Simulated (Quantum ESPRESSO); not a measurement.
# Simulated XPS, UPS and emission spectra of TiCo, part 12 of 15

Aim: the valence spectrum of TiCo from He I to hard X-rays, and which orbitals make each feature.

Quantum ESPRESSO 7.5; DFT, PBEsol, plane waves, ultrasoft GBRV pseudopotentials, scalar-relativistic (the session's first sound run).

So far. Step 6 (With LDA: self-consistent run): The run ends at a pressure of -15.46 GPa. Step 9 (With LDA: bands): Of the bands kept, 4 cross the Fermi level on this path, both spins counted.

### 13. Antiparallel moments: bands

The bands are solved at chosen points on the fixed potential.

bands.in

```
&control
  calculation = 'bands'
  prefix = 'pes'
  outdir = './tmp'
  pseudo_dir = './pp'
  verbosity = 'high'
/
&system
  ibrav = 0
  nat = 2
  ntyp = 2
  ecutwfc = 40.0
  ecutrho = 200.0
  occupations = 'smearing'
  nbnd = 24
  smearing = 'fd'
  degauss = 0.00367
  nspin = 2
  starting_magnetization(1) = 0.118
  starting_magnetization(2) = -0.083
/
&electrons
  conv_thr = 1.2e-08
  mixing_beta = 0.3
  electron_maxstep = 120
  diago_full_acc = .true.
/
ATOMIC_SPECIES
Co 58.9332 co_pbesol_v1.2.uspp.F.UPF
Ti 47.8670 ti_pbesol_v1.4.uspp.F.UPF
CELL_PARAMETERS angstrom
 2.986110990 0.000000000 0.000000000
 0.000000000 2.986110990 0.000000000
 0.000000000 0.000000000 2.986110990
ATOMIC_POSITIONS crystal
Co 0.500000000 0.500000000 0.500000000
Ti 0.000000000 0.000000000 0.000000000
K_POINTS crystal
92
 0.00000000 0.00000000 0.00000000 1
 0.00000000 0.03333333 0.00000000 1
 0.00000000 0.06666667 0.00000000 1
 0.00000000 0.10000000 0.00000000 1
 0.00000000 0.13333333 0.00000000 1
 0.00000000 0.16666667 0.00000000 1
 ! [... 84 more points ...]
 0.50000000 0.50000000 0.03333333 1
 0.50000000 0.50000000 0.00000000 1
```

Run with:

```
$ OMP_NUM_THREADS=1 mpirun -n 4 pw.x -nk 4 -in bands.in > bands.out
```

Output:

```text
[banner, memory and clock lines left out]
Program PWSCF v.7.5 starts

          URL

     Atomic positions and unit cell read from directory:
     ./tmp/pes.save/

     Message from routine setup:
     using ibrav=0 with symmetry is DISCOURAGED, use correct ibrav instead

     G-vector sticks info

     bravais-lattice index     =            0
     lattice parameter (alat)  =       5.6429  a.u.
     unit-cell volume          =     179.6861 (a.u.)^3
     number of atoms/cell      =            2
     number of atomic types    =            2
     number of electrons       =        29.00
     number of Kohn-Sham states=           24
     kinetic-energy cutoff     =      40.0000  Ry
     charge density cutoff     =     200.0000  Ry
     Exchange-correlation= SLA  PW   PSX  PSC
                           (   1   4  10   8   0   0   0)

     celldm(1)=   5.642932  celldm(2)=   0.000000  celldm(3)=   0.000000
     celldm(4)=   0.000000  celldm(5)=   0.000000  celldm(6)=   0.000000

     crystal axes: (cart. coord. in units of alat)
               a(1) = (   1.000000   0.000000   0.000000 )
               a(2) = (   0.000000   1.000000   0.000000 )
               a(3) = (   0.000000   0.000000   1.000000 )

     reciprocal axes: (cart. coord. in units 2 pi/alat)
               b(1) = (  1.000000  0.000000  0.000000 )
               b(2) = (  0.000000  1.000000  0.000000 )
               b(3) = (  0.000000  0.000000  1.000000 )

     PseudoPot. # 1 for Co read from file:
     ./pp/co_pbesol_v1.2.uspp.F.UPF
     Pseudo is Ultrasoft + core correction, Zval = 17.0
     Generated by new atomic code, or converted to UPF format
     Using radial grid of  863 points,  6 beta functions with:
                l(1) =   0
                l(2) =   0
                l(3) =   1
                l(4) =   1
                l(5) =   2
                l(6) =   2
     Q(r) pseudized with  8 coefficients,  rinner =    1.200   1.200   1.200
                                                       1.200   1.200

     PseudoPot. # 2 for Ti read from file:
     ./pp/ti_pbesol_v1.4.uspp.F.UPF
     Pseudo is Ultrasoft + core correction, Zval = 12.0
     Generated by new atomic code, or converted to UPF format
     Using radial grid of  851 points,  6 beta functions with:
                l(1) =   0
                l(2) =   0
                l(3) =   1
                l(4) =   1
                l(5) =   2
                l(6) =   2
     Q(r) pseudized with  6 coefficients,  rinner =    1.000   1.000   1.000
                                                       1.000   1.000

     atomic species   valence    mass     pseudopotential
     Co               17.00    58.93320     Co( 1.00)
     Ti               12.00    47.86700     Ti( 1.00)

     Starting magnetic structure
     atomic species   magnetization
     Co              0.118
     Ti             -0.083

     48 Sym. Ops., with inversion, found

                                    s                        frac. trans.

      isym =  1     identity

 cryst.   s( 1) = (     1          0          0      )
                  (     0          1          0      )
                  (     0          0          1      )

 cart.    s( 1) = (  1.0000000  0.0000000  0.0000000 )
                  (  0.0000000  1.0000000  0.0000000 )
                  (  0.0000000  0.0000000  1.0000000 )

      isym =  2     180 deg rotation - cart. axis [0,0,1]

 cryst.   s( 2) = (    -1          0          0      )
                  (     0         -1          0      )
                  (     0          0          1      )

 cart.    s( 2) = ( -1.0000000  0.0000000  0.0000000 )
                  (  0.0000000 -1.0000000  0.0000000 )
                  (  0.0000000  0.0000000  1.0000000 )

      isym =  3     180 deg rotation - cart. axis [0,1,0]

 cryst.   s( 3) = (    -1          0          0      )
                  (     0          1          0      )
                  (     0          0         -1      )

 cart.    s( 3) = ( -1.0000000  0.0000000  0.0000000 )
                  (  0.0000000  1.0000000  0.0000000 )
                  (  0.0000000  0.0000000 -1.0000000 )

      isym =  4     180 deg rotation - cart. axis [1,0,0]

 cryst.   s( 4) = (     1          0          0      )
                  (     0         -1          0      )
                  (     0          0         -1      )

 cart.    s( 4) = (  1.0000000  0.0000000  0.0000000 )
                  (  0.0000000 -1.0000000  0.0000000 )
                  (  0.0000000  0.0000000 -1.0000000 )

      isym =  5     180 deg rotation - cart. axis [1,1,0]

 cryst.   s( 5) = (     0          1          0      )
[...]
cart.    s( 5) = (  0.0000000  1.0000000  0.0000000 )
[...]
isym =  6     180 deg rotation - cart. axis [1,-1,0]

 cryst.   s( 6) = (     0         -1          0      )
[...]
cart.    s( 6) = (  0.0000000 -1.0000000  0.0000000 )
[...]
isym =  7      90 deg rotation - cart. axis [0,0,-1]

 cryst.   s( 7) = (     0         -1          0      )
[...]
cart.    s( 7) = (  0.0000000  1.0000000  0.0000000 )
[...]
isym =  8      90 deg rotation - cart. axis [0,0,1]

 cryst.   s( 8) = (     0          1          0      )
[...]
cart.    s( 8) = (  0.0000000 -1.0000000  0.0000000 )
[...]
isym =  9     180 deg rotation - cart. axis [1,0,1]

 cryst.   s( 9) = (     0          0          1      )
[...]
cart.    s( 9) = (  0.0000000  0.0000000  1.0000000 )
[...]
isym = 10     180 deg rotation - cart. axis [-1,0,1]

 cryst.   s(10) = (     0          0         -1      )
[...]
cart.    s(10) = (  0.0000000  0.0000000 -1.0000000 )
[...]
isym = 11      90 deg rotation - cart. axis [0,1,0]

 cryst.   s(11) = (     0          0         -1      )
[...]
cart.    s(11) = (  0.0000000  0.0000000  1.0000000 )
[...]
isym = 12      90 deg rotation - cart. axis [0,-1,0]

 cryst.   s(12) = (     0          0          1      )
[...]
cart.    s(12) = (  0.0000000  0.0000000 -1.0000000 )
[...]
isym = 13     180 deg rotation - cart. axis [0,1,1]

 cryst.   s(13) = (    -1          0          0      )
[...]
cart.    s(13) = ( -1.0000000  0.0000000  0.0000000 )
[...]
isym = 14     180 deg rotation - cart. axis [0,1,-1]

 cryst.   s(14) = (    -1          0          0      )
[...]
cart.    s(14) = ( -1.0000000  0.0000000  0.0000000 )
[...]
k(    6) = (   0.0000000   0.1666667   0.0000000), wk =   0.0108696
        k(    7) = (   0.0000000   0.2000000   0.0000000), wk =   0.0108696
        k(    8) = (   0.0000000   0.2333333   0.0000000), wk =   0.0108696
        k(    9) = (   0.0000000   0.2666667   0.0000000), wk =   0.0108696
        k(   10) = (   0.0000000   0.3000000   0.0000000), wk =   0.0108696
        k(   11) = (   0.0000000   0.3333333   0.0000000), wk =   0.0108696
        k(   12) = (   0.0000000   0.3666667   0.0000000), wk =   0.0108696
        k(   13) = (   0.0000000   0.4000000   0.0000000), wk =   0.0108696
        k(   14) = (   0.0000000   0.4333333   0.0000000), wk =   0.0108696
        k(   15) = (   0.0000000   0.4666667   0.0000000), wk =   0.0108696
        k(   16) = (   0.0000000   0.5000000   0.0000000), wk =   0.0108696
[...]
cryst. coord.
[...]
k(   85) = (   0.5000000   0.5000000   0.2333333), wk =   0.0108696
        k(   86) = (   0.5000000   0.5000000   0.2000000), wk =   0.0108696
        k(   87) = (   0.5000000   0.5000000   0.1666667), wk =   0.0108696
        k(   88) = (   0.5000000   0.5000000   0.1333333), wk =   0.0108696
        k(   89) = (   0.5000000   0.5000000   0.1000000), wk =   0.0108696
        k(   90) = (   0.5000000   0.5000000   0.0666667), wk =   0.0108696
        k(   91) = (   0.5000000   0.5000000   0.0333333), wk =   0.0108696
        k(   92) = (   0.5000000   0.5000000   0.0000000), wk =   0.0108696

     Dense  grid:     8601 G-vectors     FFT dimensions: (  25,  25,  25)

     Smooth grid:     6187 G-vectors     FFT dimensions: (  24,  24,  24)

     Dynamical RAM for                 wfc:       0.28 MB

     Dynamical RAM for     wfc (w. buffer):       0.28 MB

     Dynamical RAM for           str. fact:       0.26 MB

     Dynamical RAM for           local pot:       0.00 MB

     Dynamical RAM for          nlocal pot:       0.42 MB

     Dynamical RAM for                qrad:       2.27 MB

     Dynamical RAM for          rho,v,vnew:       1.50 MB

     Dynamical RAM for           G-vectors:       0.54 MB

     Dynamical RAM for          h,s,v(r/c):       0.11 MB

     Dynamical RAM for          <psi|beta>:       0.01 MB

     Dynamical RAM for                 psi:       0.56 MB

     Dynamical RAM for                hpsi:       0.56 MB

     Dynamical RAM for                spsi:       0.56 MB

     Dynamical RAM for      wfcinit/wfcrot:       0.58 MB

     Dynamical RAM for           addusdens:       6.36 MB

     Check: negative core charge=   -0.000039
     Generating pointlists ...
     new r_m :   0.3572 (alat units)  2.0159 (a.u.) for type    1
     new r_m :   0.3572 (alat units)  2.0159 (a.u.) for type    2

     The potential is recalculated from file :
     ./tmp/pes.save/charge-density

     negative rho (up, down):  9.618E-04 9.389E-04
     Starting wfcs are   23 randomized atomic wfcs +    1 random wfcs

     Band Structure Calculation
     Davidson diagonalization with overlap

     Computing kpt #:     1  of    46 on this pool

     Computing kpt #:     2  of    46 on this pool

     Computing kpt #:     3  of    46 on this pool

     Computing kpt #:     4  of    46 on this pool

     Computing kpt #:     5  of    46 on this pool

     Computing kpt #:     6  of    46 on this pool

     Computing kpt #:     7  of    46 on this pool

     Computing kpt #:     8  of    46 on this pool

     Computing kpt #:     9  of    46 on this pool

     Computing kpt #:    10  of    46 on this pool

     Computing kpt #:    11  of    46 on this pool

     Computing kpt #:    12  of    46 on this pool

     Computing kpt #:    13  of    46 on this pool

     Computing kpt #:    14  of    46 on this pool

     Computing kpt #:    15  of    46 on this pool

     Computing kpt #:    16  of    46 on this pool

[...]
Computing kpt #:    39  of    46 on this pool

     Computing kpt #:    40  of    46 on this pool

     Computing kpt #:    41  of    46 on this pool

     Computing kpt #:    42  of    46 on this pool

     Computing kpt #:    43  of    46 on this pool

     Computing kpt #:    44  of    46 on this pool

     Computing kpt #:    45  of    46 on this pool

     Computing kpt #:    46  of    46 on this pool

     ethr =  4.14E-11,  avg # of iterations = 16.4

     End of band structure calculation

 ------ SPIN UP ------------

          k = 0.0000 0.0000 0.0000 (   751 PWs)   bands (ev):

   -79.0118 -42.4097 -42.4097 -42.4097 -40.4464 -16.6522 -16.6522 -16.6522
     8.6721  12.3036  12.3036  14.5184  14.5184  14.5184  16.9675  16.9675
    19.1319  19.1319  19.1319  25.2497  25.2497  25.2497  31.7598  31.7598

          k = 0.0000 0.0333 0.0000 (   747 PWs)   bands (ev):

   -79.0118 -42.4101 -42.4097 -42.4097 -40.4459 -16.6556 -16.6519 -16.6519
     8.6943  12.3126  12.3136  14.5167  14.5167  14.5220  16.9574  16.9717
    19.1001  19.1001  19.1275  25.1348  25.3036  25.3036  31.7478  31.8391

          k = 0.0000 0.0667 0.0000 (   747 PWs)   bands (ev):

   -79.0117 -42.4111 -42.4096 -42.4096 -40.4445 -16.6657 -16.6512 -16.6512
     8.7606  12.3395  12.3432  14.5116  14.5116  14.5324  16.9274  16.9836
    19.0084  19.0084  19.1143  24.8155  25.4612  25.4612  31.7120  32.0434

          k = 0.0000 0.1000 0.0000 (   759 PWs)   bands (ev):

   -79.0117 -42.4128 -42.4095 -42.4095 -40.4423 -16.6820 -16.6501 -16.6501
     8.8701  12.3838  12.3907  14.5034  14.5034  14.5494  16.8778  17.0011
    18.8669  18.8669  19.0930  24.3501  25.7126  25.7126  31.6529  32.2970

          k = 0.0000 0.1333 0.0000 (   759 PWs)   bands (ev):

   -79.0116 -42.4151 -42.4094 -42.4094 -40.4392 -16.7038 -16.6486 -16.6486
     9.0217  12.4449  12.4537  14.4929  14.4929  14.5724  16.8097  17.0204
    18.6892  18.6892  19.0641  23.7992  26.0445  26.0445  31.5719  32.5289

          k = 0.0000 0.1667 0.0000 (   759 PWs)   bands (ev):

   -79.0114 -42.4179 -42.4092 -42.4092 -40.4356 -16.7300 -16.6467 -16.6467
[...]
k = 0.0000 0.2000 0.0000 (   771 PWs)   bands (ev):

[...]
k = 0.0000 0.2333 0.0000 (   767 PWs)   bands (ev):

[...]
k = 0.0000 0.2667 0.0000 (   767 PWs)   bands (ev):

[...]
k = 0.0000 0.3000 0.0000 (   775 PWs)   bands (ev):

[...]
k = 0.0000 0.3333 0.0000 (   784 PWs)   bands (ev):

[...]
k = 0.0000 0.3667 0.0000 (   784 PWs)   bands (ev):

[...]
k = 0.0000 0.4000 0.0000 (   776 PWs)   bands (ev):

[...]
k = 0.0000 0.4333 0.0000 (   780 PWs)   bands (ev):

[...]
k = 0.0000 0.4667 0.0000 (   780 PWs)   bands (ev):

[...]
k = 0.0000 0.5000 0.0000 (   804 PWs)   bands (ev):

[...]
k = 0.0333 0.0333 0.0333 (   748 PWs)   bands (ev):

[...]
k = 0.0667 0.0667 0.0667 (   757 PWs)   bands (ev):

[...]
k = 0.1000 0.1000 0.1000 (   766 PWs)   bands (ev):

[...]
k = 0.1333 0.1333 0.1333 (   772 PWs)   bands (ev):

[...]
k = 0.1667 0.1667 0.1667 (   772 PWs)   bands (ev):

[...]
17.6589  18.3492  18.3492  24.6041  24.6041  25.6567  33.6832  33.6832

          k = 0.2000 0.2000 0.2000 (   763 PWs)   bands (ev):

   -79.0103 -42.4207 -42.4162 -42.4162 -40.4089 -16.7466 -16.7336 -16.7336
    10.7917  13.1339  13.1339  14.0981  14.0981  14.3466  16.9718  16.9718
    17.7296  18.1140  18.1140  24.4325  24.4325  25.6630  33.0319  33.0319

          k = 0.2333 0.2333 0.2333 (   763 PWs)   bands (ev):

   -79.0099 -42.4223 -42.4181 -42.4181 -40.3999 -16.7692 -16.7572 -16.7572
    11.4238  13.3451  13.3451  13.9692  13.9692  14.0396  16.9518  16.9518
    17.9711  17.9711  18.0410  24.2865  24.2865  25.6179  32.0586  32.0586

          k = 0.2667 0.2667 0.2667 (   763 PWs)   bands (ev):

   -79.0094 -42.4235 -42.4200 -42.4200 -40.3912 -16.7909 -16.7812 -16.7812
[... further rows ...]
```

The job ended after 6.3 s (4 MPI ranks of Arm Neoverse V1, shared host; 25 s of CPU time).

Electronic bands along the path, in eV, zero at the Fermi level; # counts the bands kept:

| point | up #7 | up #8 | up #9 | up #10 | down #5 | down #6 | down #7 | down #8 |
| --- | --- | --- | --- | --- | --- | --- | --- | --- |
| Γ | 0.54 | 0.54 | 2.71 | 2.71 | -1.24 | -1.24 | 0.98 | 0.98 |
| 0.47 of the way | 0.08 | 0.59 | 1.64 | 1.64 | -1.30 | -1.05 | 0.40 | 1.10 |
| X | -0.72 | -0.50 | 0.67 | 0.67 | -1.31 | -0.83 | -0.78 | 0.48 |
| 0.53 of the way | -0.81 | 0.49 | 1.13 | 1.78 | -1.65 | -1.11 | 0.12 | 0.61 |
| M | 0.56 | 0.56 | 1.10 | 2.48 | -0.12 | 0.20 | 0.56 | 0.56 |
| 0.47 of the way | 0.22 | 0.64 | 0.67 | 1.49 | -1.51 | -1.23 | 0.60 | 0.72 |
| Γ | 0.54 | 0.54 | 2.71 | 2.71 | -1.24 | -1.24 | 0.98 | 0.98 |
| 0.47 of the way | 0.53 | 0.53 | 1.55 | 1.55 | -1.88 | -1.84 | 0.93 | 0.93 |
| R | -1.30 | -1.30 | 3.22 | 3.22 | -2.13 | -2.13 | -0.09 | -0.09 |
| 0.47 of the way | -0.90 | 0.00 | 1.39 | 2.42 | -1.89 | -1.47 | 0.12 | 0.51 |
| X | -0.72 | -0.50 | 0.67 | 0.67 | -1.31 | -0.83 | -0.78 | 0.48 |
| jump to R | -1.30 | -1.30 | 3.22 | 3.22 | -2.13 | -2.13 | -0.09 | -0.09 |
| 0.53 of the way | -0.99 | -0.72 | 1.78 | 3.18 | -0.92 | -0.92 | -0.11 | 0.19 |
| M | 0.56 | 0.56 | 1.10 | 2.48 | -0.12 | 0.20 | 0.56 | 0.56 |

Of the bands kept, 5 cross the Fermi level on this path, both spins counted.

(Continued in part 13 of 15.)

[Logs are printed without paths, hosts, clocks, repeated set-up lines and the standing remarks that a program may print on its own settings, such as how far it seeks lower states.]

[Hosts, paths, dates, database ids (printed as entryN), source tags and the programs' standing remarks are cut or masked in the printed files.]

[Maps of the electrostatic potential energy from the unnamed code leave out the sawtooth potential of an applied field or a dipole correction, so their vacuum need not be flat; work functions include it.]

[Peak lists hold at most the 14 tallest peaks of each spectrum; further lines can be left out.]
